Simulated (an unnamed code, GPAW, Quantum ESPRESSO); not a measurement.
# Bands by layer and vacuum level of monolayer SnSeS, part 3 of 9

Aim: the bands that angle-resolved photoemission would see on monolayer SnSeS, and the vacuum level. Spin–orbit coupling is left out of the bands unless a step names it.

unnamed code, Quantum ESPRESSO 7.5 and GPAW 26.7.0; DFT, LDA, plane-wave PAW, default files, scalar-relativistic (the session's first sound run).

So far, gap on the k-mesh (eV): step 2 (the crystal that the slab is cut from) 0.839.

**4. Layer-resolved bands, DOS and potential (continued)**

A(k,E), top over k along the path and E. Zero: valence-band maximum.

Ten even steps from '_' (0.00 eV⁻¹) to '@' (1.89 eV⁻¹), each cell a mean:
```
----..____::::........______..::::....::::::::--::::--------
____........::----::..::::::::..__________________::________
__________________....________............::::::..__________
______________________......________________________________
____________________________________________________________
____....::::::::..::::______::::::..________________________
::....________________......________....____________::::::::
________________________________________::::..__....________
____________________________________________....____________
______________________..__............______________________
____..::::::....::::::..::....______....::::::::::....______
====::......::==++--++@@@@@@##**--::::::::::::::::--========
____......::--::..--++::..::==--====::______________________
________::..____----__________::....====------::..__________
____..::____..--::______________::..____..::::::----::..____
::::....::::--..__________________....____________..::..::::
====::::::::________________________..::______________..--==
____....________________________________..::........::::..__
____________________________________________________________
______________..::::::::::::::::::..________________________
__________....______________________....____________________
______....______________________________....________________
```
Columns: k along the path (Å⁻¹) from 0 to 2.71; rows upwards: E (eV) from -7.29 to 5.50.

A(k,E), middle over k along the path and E. Zero: valence-band maximum.

Ten even steps from '_' (0.00 eV⁻¹) to '@' (1.04 eV⁻¹), each cell a mean:
```
%%##--....====::::====::....==****--::--------==----##%%%%%%
____::========****==++@@@@@@**--__________________::..______
________________..--::______..----::::::::::::::..__________
____________________..::::::..______________________________
____________________________________________________________
____..::::::::::::::::..____::::::::________________________
::::..________________..::..________::::____________::::::::
______________________________________..----....::::________
____________________________________________..::..__________
__________________....::--::......__________________________
____..................______..__________............________
--::..____......::::----------==::::::............::::::----
______..........__::--......::..----..______________________
________....____--::__________....__--==--------::__________
____....____::==..______________::..____..::----====::..____
......::======..__________________::::____________..--::::..
**++==::::::________________________..--..____________::++**
__......________________________________::::::....::::::..__
______________________________________________..____________
____________..--======------======--..______________________
________..==--..____________________::==..__________________
____..==--______________________________--==::..____________
```
Columns: k along the path (Å⁻¹) from 0 to 2.71; rows upwards: E (eV) from -7.29 to 5.50.

A(k,E), bottom over k along the path and E. Zero: valence-band maximum.

Ten even steps from '0' (0.00 eV⁻¹) to '9' (1.72 eV⁻¹), each cell a mean:
```
431012211111111232122234333444
001222234222222200000000010000
000000000210001222222222100000
000000000012121000000000000000
000000000000000000000000000000
001222211110001111000000000000
221000000001110000110000002222
000000000000000000002210120000
000000000000000000000011000000
000000001358995443210000000000
012222344331014101134444421100
542112333332123542222222245555
001222211211111133100000000000
000021002100000001332211100000
001200130000000000011211222100
221112200000000001100000001122
432121000000000000020000000134
001100000000000000001211122200
000000000000000000000001000000
000000012222222221000000000000
000001100000000000110000000000
000110000000000000001100000000
```
Columns: k along the path (Å⁻¹) from 0 to 2.71; rows upwards: E (eV) from -7.29 to 5.50.

Peaks of A(k,E) at the labelled points: for each region the eleven nearest the zero at most, each over 6 % of that point's highest, and the highest may be left out; weight and spread sum the levels within three half widths or 0.3 eV, so near peaks share levels. Peaks of the spectral function, the first 40 of 84 rows:

```csv
point,weight on,E (eV),A (1/eV),weight near the peak,rms spread of levels (eV)
K,total,-4.29,4.425,2,0.13
K,total,-4.03,4.688,3,0.21
K,total,-3.79,4.412,2,0.126
K,total,-1.23,4.735,2,0.085
K,total,-1.07,4.726,2,0.085
K,total,1.95,3.991,1,0
K,total,5.31,5.824,2,0.049
K,total,5.35,5.825,2,0.049
K,top,-4.29,1.619,0.579,0.124
K,top,-4.03,1.036,0.909,0.227
K,top,-3.79,1.411,0.527,0.122
K,top,-1.23,1.685,0.658,0.084
K,top,-1.07,1.426,0.658,0.084
K,top,1.95,1.362,0.342,0
K,top,5.37,1.603,0.512,0.047
K,middle,-4.29,1.096,0.514,0.13
K,middle,-4.03,1.156,0.582,0.173
K,middle,-3.79,0.397,0.332,0.102
K,middle,-1.23,0.539,0.257,0.084
K,middle,-1.07,0.681,0.257,0.084
K,middle,1.95,0.815,0.204,0
K,middle,5.31,1.88,0.64,0.049
K,bottom,-4.29,0.738,0.474,0.121
K,bottom,-4.03,1.469,0.807,0.189
K,bottom,-3.79,1.449,0.659,0.126
K,bottom,-1.23,1.57,0.703,0.085
K,bottom,-1.07,1.755,0.703,0.085
K,bottom,1.95,1.425,0.357,0
K,bottom,5.29,1.68,0.544,0.047
Γ,total,-5.77,3.986,1,0
Γ,total,-1.49,4.208,1,0
Γ,total,-0.99,8.116,2,0
Γ,total,0.01,7.923,2,0
Γ,total,1.81,4.008,1,0
Γ,total,3.25,4.014,1,0
Γ,total,4.81,8.003,2,0
Γ,top,-5.77,1.176,0.295,0
Γ,top,-1.49,1.505,0.346,0
Γ,top,-0.99,5.134,1.281,0
Γ,top,-0.01,0.411,0.094,0
```

The DOS has structure finer than the step of the table below, so its rows give means over 1 eV, whole bins alone (the curve runs from -23.1 to 7.08 eV). Peaks (eV: height): total -21.2: 34.2, -11.7: 4.86, -1.0: 4.78, 5.4: 5.62; S 3p -3.5: 0.780, -2.6: 1.37, -1.0: 2.25, 2.0: 0.685; Se 4p -2.7: 1.03, -1.4: 1.80, -1.0: 2.32, 5.4: 0.747; Sn 5p 4.5: 1.66, 5.4: 2.31, 5.8: 1.77, 6.5: 0.695; S 3s -11.7: 2.43.

DOS against E, zero at the valence-band maximum; means over each step; 7 of 8 lines; values in states/eV/cell:

```csv
E (eV),total,S 3p,Se 4p,Sn 5p,S 3s,Se 4s,Sn 5s
-22,0.0339,9.7e-5,8.9e-5,2.1e-5,1.6e-4,1.4e-4,5.1e-6
-21,9.97,0.0153,0.0135,0.00359,0.0116,0.0101,4.9e-4
-20,0,0,0,0,0,0,0
-19,0,0,0,0,0,0,0
-18,0,0,0,0,0,0,0
-17,0,0,0,0,0,0,0
-16,0,0,0,0,0,0,0
-15,0,0,0,0,7.1e-6,9.0e-6,8.9e-6
-14,0.460,0.0106,0.0124,0.0442,0.118,0.153,0.120
-13,0.838,0.0158,0.0188,0.158,0.226,0.309,0.107
-12,2.63,0.0147,0.0120,0.380,1.08,1.06,0.0551
-11,0.0682,3.2e-4,1.6e-4,0.00572,0.0358,0.0239,0.00131
-10,0,0,0,0,0,0,0
-9,0,0,0,0,0,0,0
-8,0.204,0.0403,0.0333,2.1e-4,0.00506,0.00495,0.118
-7,1.06,0.206,0.170,0.00439,0.0692,0.0612,0.541
-6,0.736,0.135,0.133,0.00155,0.110,0.0930,0.258
-5,0.725,0.216,0.218,0.244,0.0199,0.0159,6.3e-4
-4,1.34,0.482,0.381,0.388,0.0289,0.0339,0.00752
-3,2.21,0.909,0.679,0.493,0.0476,0.0366,0.0199
-2,1.43,0.697,0.455,0.218,0.0149,0.0125,0.0116
-1,3.56,1.60,1.79,0.0870,0.00943,0.0128,0.0150
0,0.726,0.175,0.509,0.0254,0.00149,9.5e-4,0.00115
1,0.482,0.131,0.135,0.0149,0.00352,0.00158,0.166
2,1.40,0.404,0.402,0.0503,0.0142,0.00321,0.471
3,0.136,0.0347,0.0322,0.0144,0.00391,0.00230,0.0422
4,0.947,0.0726,0.113,0.528,0.0631,0.0501,0.00781
5,2.84,0.327,0.365,1.35,0.0679,0.0549,0.00606
6,3.59,0.307,0.329,1.11,0.0285,0.0293,0.00527
```

Simulated valence spectra by photon energy, shown to 13 eV, since a deeper line would dwarf them at some energies; the 100 % can be that line's tail at the edge; this run's widths, added to any smearing of the DOS itself: Gaussian 0.2 eV, Lorentzian 0.2 eV plus 0.08 an eV of depth. The intensity by binding energy, zero at the valence-band maximum; values in % of the maximum within 13 eV:

```csv
binding energy (eV),21.2 eV,150 eV,1486.7 eV,2150 eV,5414.7 eV
-1.0,2.42,2.50,4.19,4.11,2.66
-0.5,4.85,4.39,6.80,6.75,4.42
0.0,25.1,17.1,28.3,28.8,19.2
0.5,69.2,56.8,72.7,72.7,47.6
1.0,99.7,98.9,99.7,97.9,62.5
1.5,69.9,74.2,71.3,70.2,46.0
2.0,36.3,41.6,39.4,39.1,27.1
2.5,51.4,57.7,57.6,58.2,41.9
3.0,47.1,52.5,54.9,55.9,41.3
3.5,34.7,38.5,42.9,44.1,33.5
4.0,28.5,30.9,37.3,38.7,29.9
4.5,27.9,29.1,37.7,39.4,31.0
5.0,16.2,17.9,25.7,27.1,22.2
5.5,8.48,13.4,22.1,24.1,22.5
6.0,9.28,18.7,32.1,35.8,36.4
6.5,8.33,17.7,31.5,35.5,37.2
7.0,9.05,18.9,34.1,38.7,41.7
7.5,8.24,16.9,31.4,35.6,38.5
8.0,3.59,8.06,16.9,18.6,18.5
8.5,1.71,4.84,11.8,12.6,11.3
9.0,1.06,4.19,11.2,11.8,10.0
9.5,0.754,4.55,12.5,13.1,11.0
10.0,0.578,5.86,15.5,16.5,14.3
10.5,0.464,9.01,22.1,23.9,21.7
11.0,-,17.0,38.1,42.1,39.9
11.5,-,34.1,71.9,80.7,79.4
12.0,-,40.9,87.9,99.5,99.6
12.5,-,32.1,73.0,82.7,83.0
```

Maxima picked by a test of local sharpness, so broad peaks and shoulders can be missing; peaks within 0.45 eV of a curve's cut are left out. Valence peaks, by row:

```csv
photon energy (eV),binding energy (eV),height (% of the maximum within 13 eV),main shell,its share (%)
21.2,7.24,9.408,Se 4p,52.66
21.2,5.89,9.373,Se 4p,54.31
21.2,2.69,55.85,Se 4p,45.79
21.2,1.04,100,Se 4p,58.54
150,21.19,60.7,Sn 4d,98.49
150,11.89,41.51,S 3s,67.6
150,7.19,19.37,S 3p,44.81
150,6.04,18.7,S 3p,41.83
150,2.69,62.34,S 3p,79.82
150,1.04,100,S 3p,82.36
1487,21.19,726.4,Sn 4d,99.81
1487,11.94,88.38,S 3s,41.35
1487,7.24,35.21,Sn 5s,44.12
1487,6.04,32.23,Sn 5s,28.52
1487,4.44,37.97,Se 4p,37.73
1487,2.74,63.49,Se 4p,44.22
1487,0.9905,100,Se 4p,65.04
2150,21.19,648.7,Sn 4d,99.76
2150,11.94,100,Se 4s,43.36
2150,7.24,40.05,Sn 5s,49.62
2150,6.09,36.1,Sn 5s,33.38
2150,4.44,39.64,Se 4p,38.21
2150,2.74,64.43,Se 4p,46.07
2150,0.9905,98.15,Se 4p,70.06
5415,21.19,278.1,Sn 4d,99.45
5415,11.94,100,Se 4s,54.8
5415,7.24,43.45,Sn 5s,64.18
5415,4.44,31.1,Se 4p,33.94
5415,2.74,47.04,Se 4p,43.98
5415,0.9905,62.65,Se 4p,76.5
```

From the valence-band maximum. Planar mean, electrostatic potential against z:

```csv
z (Å),"planar mean, electrostatic potential (eV)"
0.0,6.21
0.5,6.12
1.0,6.06
1.5,6.06
2.0,6.06
2.5,6.06
3.0,6.06
3.5,6.06
4.0,6.05
4.5,6.05
5.0,6.03
5.5,5.94
6.0,5.52
6.5,3.64
7.0,-1.05
7.5,-2.61
8.0,-3.80
8.5,-4.05
9.0,-1.39
9.5,-3.36
10.0,-5.36
10.5,-5.04
11.0,-1.68
11.5,4.26
12.0,5.92
12.5,6.26
13.0,6.34
13.5,6.35
14.0,6.35
14.5,6.36
15.0,6.36
15.5,6.36
16.0,6.36
16.5,6.36
17.0,6.36
17.5,6.29
```

Shapes are the site's partial DOS without matrix elements, which overweights lines from ligand s bands. Intensity against emission energy less the core level's binding energy, zero at the valence-band maximum; read off at these points; 7 of 10 lines; values in % of the unpolarised maximum:

```csv
emission energy less the core level's binding energy (eV),S K-beta,"S K-beta, E along x","S K-beta, E along y","S K-beta, E along z","S L2,3",Se K-beta valence,"Se K-beta valence, E along x"
-23.0,0.238,0.235,0.235,0.244,0.529,0.809,0.787
-22.0,0.393,0.388,0.388,0.403,0.893,0.974,0.947
-21.0,0.504,0.503,0.503,0.506,1.21,1.10,1.07
-20.0,0.363,0.362,0.362,0.365,0.975,1.13,1.10
-19.0,0.296,0.292,0.292,0.304,1.06,1.17,1.14
-18.0,0.298,0.290,0.290,0.313,1.39,1.29,1.25
-17.0,0.337,0.323,0.323,0.366,2.04,1.48,1.43
-16.0,0.420,0.389,0.389,0.481,3.43,1.78,1.70
-15.0,0.607,0.522,0.522,0.779,7.45,2.25,2.11
-14.0,1.04,0.829,0.829,1.47,21.9,2.89,2.71
-13.0,1.40,1.19,1.19,1.81,46.8,3.51,3.36
-12.0,1.43,1.30,1.30,1.69,97.6,3.99,3.93
-11.0,1.28,1.28,1.28,1.29,39.9,4.64,4.68
-10.0,1.53,1.65,1.65,1.29,10.2,5.96,6.14
-9.0,2.56,2.95,2.95,1.76,4.95,8.62,9.08
-8.0,6.77,8.52,8.52,3.26,4.92,13.5,14.4
-7.0,12.9,15.5,15.5,7.72,11.5,19.7,20.2
-6.0,13.5,12.1,12.1,16.3,16.4,26.1,25.7
-5.0,21.6,23.6,23.6,17.5,6.00,36.9,37.6
-4.0,38.4,42.0,42.0,31.4,6.11,51.5,52.4
-3.0,61.7,62.1,62.1,60.9,7.76,67.9,66.3
-2.0,65.9,64.8,64.8,68.2,3.32,85.7,79.3
-1.2,99.0,77.5,77.5,142,2.60,99.6,89.6
-1.0,98.5,76.2,76.2,143,2.04,99.8,90.6
0.0,28.5,28.0,28.0,29.3,0.649,71.3,70.8
1.0,6.51,6.03,6.03,7.47,0.356,35.2,35.7
```

The broadened DOS, unweighted empty DOS by E, zero at the valence-band maximum; read off at these points:

```csv
E (eV),"broadened DOS, unweighted empty DOS (states/eV/cell)"
0.000,2.1e-4
0.250,0.00559
0.500,0.0561
0.750,0.229
1.000,0.497
1.250,0.723
1.500,0.908
1.750,1.31
2.000,1.63
2.035,1.64
2.250,1.39
2.500,0.889
2.750,0.314
3.000,0.0581
3.250,0.0446
3.500,0.129
3.750,0.354
4.000,0.826
4.250,1.51
4.500,1.93
4.750,1.99
5.000,2.56
5.250,3.57
5.500,4.17
5.535,4.20
5.750,4.11
6.000,3.61
6.250,3.07
6.500,2.72
```

The spectra weight each projected shell by its atomic cross section (Dirac–Hartree–Slater) and angular factor, for unpolarised light with the analyser at 60° from the beam. Broadening, on top of any smearing of the DOS itself: a Gaussian of 0.2 eV and a Lorentzian of 0.2 eV plus 0.08 times the binding energy (full widths), Fermi edge at 300 K. Each atom is damped by exp[−depth/(λ cos θ)], θ = 0° from the normal, λ from the universal curve. Curves are cut 10 eV under the photon energy, above any shell that the free atom's threshold puts out of reach, or at the lower edge of the window: 10.6 eV at 21.2 eV, 23.1 eV at 150 eV, 23.1 eV at 1486.7 eV, 23.1 eV at 2150 eV and 23.1 eV at 5414.7 eV. Dipole terms alone, which is rough above 3 keV; no background, satellites or final-state effects.

Share of each shell in the spectrum's area (%), by photon energy:

```csv
shell,21.2 eV,150 eV,1486.7 eV,2150 eV,5414.7 eV
S 3s,0.0,14.8,4.3,4.9,7.4
S 3p,39.3,39.3,2.7,2.2,1.4
Sn 5s,0.1,2.5,1.8,2.4,6.2
Sn 5p,6.7,1.5,1.7,2.2,4.1
Sn 4d,0.0,29.2,78.8,75.3,58.7
Se 4s,0.0,5.7,4.2,5.6,13.0
Se 4p,53.9,7.0,6.4,7.3,9.2
```

Regions along c: top from 10.1 to 14.5 Å, middle from 8.4 to 9.6 Å, bottom from 3.5 to 7.9 Å.

States with weight above 0.08 nearest the zero at K of the zone, within the window kept, -7.6 to 5.5 eV (levels that the program groups as degenerate share a row):

```csv
E (eV),"weight, total","weight, top","weight, middle","weight, bottom"
-4.29,1.00,0.38,0.25,0.15
-4.03,1.00,0.20,0.26,0.33
-3.78,1.00,0.33,0.07,0.33
-1.24,1.00,0.37,0.11,0.32
-1.07,1.00,0.29,0.15,0.38
1.95,1.00,0.34,0.20,0.36
5.28,1.00,0.19,0.33,0.33
5.38,1.00,0.32,0.31,0.21
```

States with weight above 0.08 nearest the zero at Γ of the zone, within the window kept, -7.6 to 5.5 eV (levels that the program groups as degenerate share a row):

```csv
E (eV),"weight, total","weight, top","weight, middle","weight, bottom"
-5.77,1.00,0.29,0.31,0.28
-1.49,1.00,0.35,0.12,0.29
-0.99,2.00,1.28,0.21,0.06
0.00,2.00,0.09,0.22,1.24
1.81,1.00,0.26,0.20,0.20
3.25,1.00,0.19,0.20,0.26
4.81,2.00,0.40,0.79,0.31
```

States with weight above 0.08 nearest the zero at M of the zone, within the window kept, -7.6 to 5.5 eV (levels that the program groups as degenerate share a row):

```csv
E (eV),"weight, total","weight, top","weight, middle","weight, bottom"
-7.44,1.00,0.21,0.33,0.17
-5.00,1.00,0.29,0.19,0.28
-2.67,1.00,0.36,0.22,0.15
-2.66,1.00,0.34,0.21,0.28
-1.00,1.00,0.31,0.15,0.33
-0.52,1.00,0.29,0.05,0.46
0.81,1.00,0.28,0.24,0.28
4.07,1.00,0.28,0.15,0.26
5.36,1.00,0.28,0.21,0.35
```

The largest force component on a free atom is 0.098 eV/Å. The relaxation held a dispersion term that this run leaves out, so the two needn't agree; the term doesn't enter the levels.

Measured cost: 8.7 s on 4 threads of AMD EPYC 7R43 (Zen 3), shared host (unnamed code, SCF, states at listed k-points, fields at the nuclei and DOS, LDA, SnSeS, 3 atoms, k-mesh 12×12×1, cutoff 420 eV).

[end of part 3 of 9]

[Logs are printed without paths, hosts, clocks, repeated set-up lines and the standing remarks that a program may print on its own settings, such as how far it seeks lower states.]

[Hosts, paths, dates, database ids (printed as entryN), source tags and the programs' standing remarks are cut or masked in the printed files.]

[Maps of the electrostatic potential energy from the unnamed code leave out the sawtooth potential of an applied field or a dipole correction, so their vacuum need not be flat; work functions include it.]
